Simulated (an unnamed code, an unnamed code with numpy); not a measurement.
# Calculated records

```json
{"subject": "Band extrema and thermoelectric coefficients of WS2 (Tungstenite)", "lattice_ang": [[1.5655, 0.9039, 5.967], [-1.5655, 0.9039, 5.967], [0.0, -1.8077, 5.967]], "atoms": [["W", 0.9993, 0.9993, 0.9993], ["S", 0.7536, 0.7536, 0.7536], ["S", 0.5784, 0.5784, 0.5784]], "method": "DFT PBEsol+D4, scalar-relativistic, plane waves, PAW; PAW set soft_1", "program": "unnamed code and the unnamed code with numpy post-processing", "settings_of_one_run": "cutoff 420 eV, 12×12×12 k-mesh, fixed occupations, PAW set soft 1", "cost": "7 runs, 87 s in all on 4 threads of Arm Neoverse V1, shared host (the runs of this entry)", "notes": "Semilocal functionals usually give gaps that are too small, and light masses that are too light along with them. Spin–orbit coupling is left out, which can shift and split bands of the heavier elements.", "results": {"gap": "0.791 eV, indirect", "valence_band_maximum": "T", "conduction_band_minimum": "k = (0, 0.18, -0.18)", "electron_masses_m": "0.392, 0.555, 0.58", "electron_valleys": "6", "hole_masses_m": "0.522, 0.522, 0.832", "seebeck_coefficient_at_300_k_n_type_1e19_cm_minus3_x_y_z": "-362, -362, -363 µV/K", "seebeck_coefficient_at_300_k_p_type_1e19_cm_minus3_x_y_z": "238, 238, 239 µV/K"}}
```

[Launcher and loader lines and one remark on files are left out of these logs.]

[Logs are printed without paths, hosts, clocks, repeated set-up lines and the standing remarks that a program may print on its own settings, such as how far it seeks lower states.]

[Hosts, paths, dates, database ids (printed as entryN), source tags and the programs' standing remarks are cut or masked in the printed files.]
